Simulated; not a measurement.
## HfGeS3 (model structure): what the settings do to the optical spectrum

Settings are changed, step by step, from a base run on HfGeS3 (model structure). The structure is a model built here, which may or may not match a known phase. It was built so: All O replaced by S and Pb replaced by Ge in the Pm-3m structure of HfPbO3.

Calculated with an electronic-structure code; DFT, PBE, plane-wave PAW, default files, scalar-relativistic, independent-particle optical response without local fields.

### 1. The starting structure

The structure is cubic, space group Pm-3m (No. 221). Conventional cell: a = 4.811 Å, b = 4.811 Å, c = 4.811 Å, α = 90.00°, β = 90.00°, γ = 90.00°. Hf has 6 S at 2.41 Å nearest. Ge has 12 S at 3.40 Å nearest. Nearest to S lie 2 Hf at 2.41 Å. All O replaced by S and Pb replaced by Ge in the Pm-3m structure of HfPbO3. Farther neighbours and most contacts between anions are not listed.

### 2. Relaxation

Spectra hang on bond lengths, so the cell is first brought to its minimum.

This step: DFT, PBE, plane-wave PAW, default files, scalar-relativistic, relaxation.

input.yaml reads:

```yaml
crystal:
  lattice:
    - [4.81123031, 0.0, 0.0]
    - [0.0, 4.81123031, 0.0]
    - [0.0, 0.0, 4.81123031]
  atoms:
    - { symbol: Hf, position: [0.5, 0.5, 0.5] }
    - { symbol: Ge, position: [0.0, 0.0, 0.0] }
    - { symbol: S, position: [0.5, 0.5, 0.0] }
    - { symbol: S, position: [0.5, 0.0, 0.5] }
    - { symbol: S, position: [0.0, 0.5, 0.5] }
kpoints:
  mp_grid: { grid: [5, 5, 5] }
scf:
  occupations: { method: fermi_dirac, width: 0.05 }
hamiltonian:
  xc: pbe
  pseudopotentials: { kind: paw }
output:
  forces: true
  stress: true
relax:
  f_tol: 0.02
  max_steps: 50
  cell: {}
```

On the command line:

```bash
dft run input.yaml --threads 2 --pin off --max-ram 5120MiB --backend cpu --events-out ev --progress --plain --runs-dir out
```

Numbers of over 12 decimals in the logs are rounded to 6 here.

What it wrote:

```text
Engine: dft, aarch64-unknown-linux-gnu
Pseudopotentials: kind: paw
Pseudopotential: Hf, paw, valence charge 26, recommended cutoff 420 eV (normal), Hf.paw
Pseudopotential: Ge, paw, valence charge 14, recommended cutoff 420 eV (normal), Ge.paw
Pseudopotential: S, paw, valence charge 6, recommended cutoff 420 eV (normal), S.paw
Functional definition: PBE
  parameter kappa = 0.804
[...]
F+E_penalty+E_count = -22724.91838886 eV   max|allowed force component| = 6.128e-29 eV/Å   (the final SCF, on the basis selected at the relaxed cell)
  cell:  # Å, volume = 119.9223 Å³
    - [4.931359, 0, 0]
    - [0, 4.931359, 0]
    - [0, 0, 4.931359]
  atoms:
    - { symbol: Hf, position: [0.5, 0.5, 0.5] }
    - { symbol: Ge, position: [0, 0, 0] }
    - { symbol: S, position: [0.5, 0.5, 0] }
    - { symbol: S, position: [0.5, 0, 0.5] }
    - { symbol: S, position: [0, 0.5, 0.5] }
[key lines of the parts left out:]
SCF converged after 9 iterations
Free energy (F): -22724.918389 eV
Fermi energy:    7.682359 eV
P = ⅓ Tr σ = 0.0048 GPa (0.048 kbar)
```

The job ended after 7.5 s (2 threads of Arm Neoverse V2, shared host; peak memory 0.42 GiB).

Step by step:

```tsv
step	energy less that of the first step (eV)	largest force component (eV/Å)	pressure (GPa)	volume (Å³)
1	0.0000	0.0000	6.61	111.37
2	-0.1598	0.0000	-0.93	121.43
3	-0.1643	0.0000	-0.10	120.09
4	-0.1644	0.0000	0.00	119.92
5*	-0.1658	0.0000	0.00	119.92
```

Relaxation steps marked * repeat the geometry before them on a plane-wave basis chosen anew for their cell, so energy and pressure can jump there.

The run keeps the 48 symmetry operations that it works with, so distortions that break them were not tested.

```tsv
conventional cell, symmetrised	before	after	change
a (Å)	4.811	4.931	+2.5 %
b (Å)	4.811	4.931	+2.5 %
c (Å)	4.811	4.931	+2.5 %
volume (Å³/atom)	22.27	23.98	+7.7 %
```

The relaxed structure:

```xyz
5
Lattice="4.9314 0.0000 0.0000 0.0000 4.9314 0.0000 0.0000 0.0000 4.9314" Properties=species:S:1:pos:R:3 pbc="T T T"
Hf    2.4657    2.4657    2.4657
Ge    0.0000    0.0000    0.0000
S     2.4657    2.4657    0.0000
S     2.4657    0.0000    2.4657
S     0.0000    2.4657    2.4657
```

The relaxation ends with a pressure of 0.00 GPa.

### 3. Spectrum

With the density converged, the vertical transitions are summed over the zone.

This step: DFT, PBE, plane-wave PAW, default files, scalar-relativistic, independent-particle optical response without local fields.

input.yaml reads:

```yaml
crystal:
  lattice:
    - [4.9313592116, 0.0, 0.0]
    - [0.0, 4.9313592116, 0.0]
    - [0.0, 0.0, 4.9313592116]
  atoms:
    - { symbol: Hf, position: [0.5, 0.5, 0.5] }
    - { symbol: Ge, position: [0.0, 0.0, 0.0] }
    - { symbol: S, position: [0.5, 0.5, 0.0] }
    - { symbol: S, position: [0.5, 0.0, 0.5] }
    - { symbol: S, position: [0.0, 0.5, 0.5] }
kpoints:
  mp_grid: { grid: [6, 6, 6] }
scf:
  occupations: { method: fermi_dirac, width: 0.1 }
hamiltonian:
  xc: pbe
  pseudopotentials: { kind: paw }
output:
  optics:
    e_range: [0, 40]
    de: 0.05
    sigma: 0.1
    drude_damping: 0.1
    nscf_kmesh: { grid: [7, 7, 7] }
    bands: auto
```

What it wrote:

```text
[...]
Crystal: 5 atoms, lattice volume = 119.922 Å³
Basis set: ecut = 420 eV, 2325 PW (Γ)
Bands: 35, of which v1, the nominal top of the filled ones, is band 29 counted from 1 (28 counted from 0)
[...]
k-points: 20 of 216
[...]
SCF 1 converged in 13 iterations: F = -22724.946103 eV  dr2 = 7.05e-13
[...]
SCF converged after 13 iterations
Free energy (F): -22724.946103 eV
[...]
Fermi energy:    7.706227 eV
[...]
(head of the table of spectra)
# intraband_term = drude
# n_periodic_directions = 3
# eps1_interband_at_0(xx yy zz xy xz yz) = 27.409171 27.409171 27.409171 0.000000 -0.000000 -0.000000
# eps1_interband_at_0_completed(xx yy zz) = 27.429109 27.429109 27.429109
# k_sum = mesh_cells
# eps2_relative_error = 0.0034
# drude_weight_relative_error = 0.0013
# eps1_interband_at_0_relative_error = 0.0037
# f_sum_interband_n_eff(xx yy zz) = 34.285249 34.285249 34.285249
# f_sum_interband_n_eff_momentum_only(xx yy zz) = 36.222357 36.222357 36.222357
# fermi_ev = 7.706255
# fermi_mp_grid = 7 7 7
# fermi_mp_shift = 0 0 0
# occupation_method = fermi_dirac
# smearing_width_ev = 1e-1
# drude_damping_ev = 1e-1
# drude_plasma_energy_squared_ev2(xx yy zz xy xz yz) = 2.685742 2.685742 2.685742 0.000000 -0.000000 0.000000
# drude_plasma_energy_ev(xx yy zz) = 1.638823 1.638823 1.638823
# f_sum_intraband_n_eff(xx yy zz) = 0.233588 0.233588 0.233588
# f_sum_n_eff(xx yy zz) = 34.518837 34.518837 34.518837 of n_electrons = 58.000000
```

Wall time 1.9 min (2 threads); peak memory 1.3 GiB.

Read-outs, printed or worked out from the files:

```
main peak of the optical conductivity above 1 eV, first axis : 2.328 eV
centre of weight of the strongest loss peak in the window    : 19.02 eV
Drude plasma energy, first axis                              : 1.639 eV
bands summed                                                 : 137
spectra valid up to                                          : 44.19 eV
program's estimate of the k-sum error in Im epsilon          : 0.34 %
electrons in the f-sum                                       : 34.52
```

Table of Im ε, any direction by photon energy; read off at these points:

```tsv
photon energy (eV)	Im ε, any direction
1.0	9.50
1.4	21.9
2.0	22.9
3.0	10.4
4.0	9.36
5.0	4.57
6.0	2.84
7.0	4.04
7.2	4.37
8.0	3.52
9.0	3.17
10.0	2.91
11.0	1.96
12.0	1.51
13.0	1.70
14.0	1.59
15.0	1.26
16.0	0.897
17.0	0.443
18.0	0.355
19.0	0.230
20.0	0.201
21.0	0.186
22.0	0.129
23.0	0.123
24.0	0.0933
25.0	0.0846
26.0	0.0538
27.0	0.190
28.0	0.293
29.0	0.0384
30.0	0.0426
31.0	0.0355
32.0	0.319
33.0	0.265
34.0	0.477
35.0	0.600
36.0	0.192
37.0	0.147
38.0	0.123
39.0	0.123
40.0	0.152
```

The most distinct maxima of the Im ε, any direction lie at 1.4 and 2.0 eV, the highest at 2 eV.

### 4. Spin-orbit coupling

Spin-orbit coupling splits p, d and f bands, most on heavy atoms, and doubles the states to solve for.

This step: DFT, PBE, plane-wave PAW, default files, with spin-orbit coupling, independent-particle optical response without local fields.

Changes to input.yaml since step 3:

```diff
@@ -17,6 +17,9 @@
   xc: pbe
-  pseudopotentials: { kind: paw }
+  pseudopotentials: { kind: paw_fr }
+magnetization:
+  noncollinear: true
+  spin_orbit: true
 output:
   optics:
-    e_range: [0, 40]
+    e_range: [0, 15]
     de: 0.05
@@ -25,2 +28,2 @@
     nscf_kmesh: { grid: [7, 7, 7] }
-    bands: auto
+    bands: { spectra_wanted_up_to: 15 }
```

What it wrote:

```text
[...]
Crystal: 5 atoms, lattice volume = 119.922 Å³
Basis set: ecut = 420 eV, 2325 PW (Γ)
Bands: 70, of which v1, the nominal top of the filled ones, is band 58 counted from 1 (57 counted from 0)
[...]
k-points: 20 of 216
[...]
SCF 1 converged in 15 iterations: F = -22743.688358 eV  dr2 = 1.71e-12
[...]
SCF converged after 15 iterations
Magnetization: |M| = 0.0000 μB,  M = (+0.0000, +0.0000, +0.0000) μB
[...]
Free energy (F): -22743.688358 eV
[...]
Fermi energy:    7.701692 eV
[...]
(head of the table of spectra)
# intraband_term = drude
# n_periodic_directions = 3
[...]
# eps1_interband_at_0_completed(xx yy zz) = 28.030901 28.030901 28.030901
# k_sum = mesh_cells
# eps2_relative_error = 0.0030
# drude_weight_relative_error = 0.0013
# eps1_interband_at_0_relative_error = 0.0037
# f_sum_interband_n_eff(xx yy zz) = 31.328418 31.328418 31.328418
# f_sum_interband_n_eff_momentum_only(xx yy zz) = 34.774021 34.774021 34.774021
# fermi_ev = 7.701859
# fermi_mp_grid = 7 7 7
# fermi_mp_shift = 0 0 0
# occupation_method = fermi_dirac
# smearing_width_ev = 1e-1
# drude_damping_ev = 1e-1
[...]
# drude_plasma_energy_ev(xx yy zz) = 1.638719 1.638719 1.638719
# f_sum_intraband_n_eff(xx yy zz) = 0.233558 0.233558 0.233558
# f_sum_n_eff(xx yy zz) = 31.561976 31.561976 31.561976 of n_electrons = 58.000000
```

The job ended after 16 min (2 threads; peak memory 2.5 GiB).

Read-outs, printed or worked out from the files:

| Property | Result |
| --- | --- |
| main peak of the optical conductivity above 1 eV, first axis | 2.332 eV |
| bands summed | 162 |
| spectra valid up to | 24.97 eV |
| program's estimate of the k-sum error in Im epsilon | 0.3 % |
| electrons in the f-sum | 31.56 |

The runs together. The Im ε by photon energy; read off at these points:

```tsv
photon energy (eV)	base run	spin-orbit coupling
1.0	9.50	9.47
1.4	21.9	21.8
2.0	22.9	22.8
3.0	10.4	10.4
4.0	9.36	9.18
5.0	4.57	4.60
6.0	2.84	2.96
7.0	4.04	4.16
7.2	4.37	4.27
8.0	3.52	3.60
9.0	3.17	3.07
10.0	2.91	2.98
11.0	1.96	1.99
12.0	1.51	1.50
13.0	1.70	1.70
14.0	1.59	1.61
15.0	1.26	1.26
16.0	0.897	-
17.0	0.443	-
18.0	0.355	-
19.0	0.230	-
20.0	0.201	-
21.0	0.186	-
22.0	0.129	-
23.0	0.123	-
24.0	0.0933	-
25.0	0.0846	-
26.0	0.0538	-
27.0	0.190	-
28.0	0.293	-
29.0	0.0384	-
30.0	0.0426	-
31.0	0.0355	-
32.0	0.319	-
33.0	0.265	-
34.0	0.477	-
35.0	0.600	-
36.0	0.192	-
37.0	0.147	-
38.0	0.123	-
39.0	0.123	-
40.0	0.152	-
```

The conductivity's main peak above 1 eV stays at 2.33 eV and the Drude plasma energy along the first axis stays at 1.64 eV, at 8.5 times the base run's time.

### 5. Functional r2SCAN

Against step 3, at the same geometry, the functional and the cutoff change.

One rung up from the GGA: a meta-GGA.

This step: DFT, r2SCAN, plane-wave PAW, default files, scalar-relativistic, independent-particle optical response without local fields.

input.yaml, the sections that differ from step 4:

```yaml
hamiltonian:
  xc: r2scan
  pseudopotentials: { kind: paw }
output:
  optics:
    e_range: [0, 40]
    de: 0.05
    sigma: 0.1
    drude_damping: 0.1
    nscf_kmesh: { grid: [7, 7, 7] }
    bands: auto
# crystal, kpoints, scf: as in step 4
# magnetization: removed
```

Total energies of two functionals don't compare. The cutoff isn't typed and follows the default for these files.

What it wrote:

```text
[...]
Crystal: 5 atoms, lattice volume = 119.922 Å³
Basis set: ecut = 500 eV, 2969 PW (Γ), exchange–correlation on 144×144×144 points (64 copies of the dense FFT grid, shifted against one another)
Bands: 35, of which v1, the nominal top of the filled ones, is band 29 counted from 1 (28 counted from 0)
[...]
k-points: 20 of 216
[...]
SCF 1 converged in 13 iterations: F = -22756.193250 eV  dr2 = 5.18e-12
[...]
SCF converged after 13 iterations
Free energy (F): -22756.193250 eV
[...]
Fermi energy:    7.588139 eV
[...]
(head of the table of spectra)
# intraband_term = drude
# n_periodic_directions = 3
[...]
# eps1_interband_at_0_completed(xx yy zz) = 22.358009 22.358009 22.358009
# k_sum = mesh_cells
# eps2_relative_error = 0.0034
# drude_weight_relative_error = 0.0013
# eps1_interband_at_0_relative_error = 0.0037
# f_sum_interband_n_eff(xx yy zz) = 36.031546 36.031546 36.031546
# f_sum_interband_n_eff_momentum_only(xx yy zz) = 34.614787 34.614787 34.614787
# fermi_ev = 7.587174
# fermi_mp_grid = 7 7 7
# fermi_mp_shift = 0 0 0
# occupation_method = fermi_dirac
# smearing_width_ev = 1e-1
# drude_damping_ev = 1e-1
[...]
# drude_plasma_energy_ev(xx yy zz) = 1.354467 1.354467 1.354467
# f_sum_intraband_n_eff(xx yy zz) = 0.159559 0.159559 0.159559
# f_sum_n_eff(xx yy zz) = 36.191106 36.191106 36.191106 of n_electrons = 58.000000
```

It took 3.2 min on 2 threads; peak memory 1.5 GiB.

Numbers from this step:

```
main peak of the optical conductivity above 1 eV, first axis : 2.512 eV
centre of weight of the strongest loss peak in the window    : 19.74 eV
Drude plasma energy, first axis                              : 1.354 eV
bands summed                                                 : 137
spectra valid up to                                          : 46.21 eV
program's estimate of the k-sum error in Im epsilon          : 0.34 %
electrons in the f-sum                                       : 36.19
```

The gap is so small that the smearing puts carriers across it; at a true gap they would be absent, and excitons are missing too.

The Im ε has structure finer than the step of the table below, so its rows give means over 2 eV, whole bins alone (the curve runs from 0.3 to 40 eV). Peaks (eV: height): base run 1.4: 21.9, 2.0: 22.9; functional r2SCAN 1.6: 19.7, 2.2: 20.5.

The runs together. The Im ε by photon energy; means over each step:

```tsv
photon energy (eV)	base run	functional r2SCAN
2	17.8	15.5
4	8.06	8.22
6	3.55	3.24
8	3.72	3.66
10	2.86	3.15
12	1.63	1.80
14	1.63	1.72
16	0.896	1.14
18	0.333	0.474
20	0.206	0.251
22	0.134	0.162
24	0.0983	0.110
26	0.0762	0.0830
28	0.144	0.151
30	0.0387	0.0546
32	0.222	0.0455
34	0.568	0.287
36	0.261	0.611
38	0.129	0.171
```

The conductivity's main peak above 1 eV goes from 2.33 to 2.51 eV, the Drude plasma energy along the first axis goes from 1.64 to 1.35 eV and the centre of weight of the strongest loss peak goes from 19.0 to 19.7 eV, at 1.7 times the base run's time.

[end of part 1 of 2]

[Logs are printed without paths, hosts, clocks, repeated set-up lines and the standing remarks that a program may print on its own settings, such as how far it seeks lower states.]

[Hosts, paths, dates, database ids (printed as entryN), source tags and the programs' standing remarks are cut or masked in the printed files.]
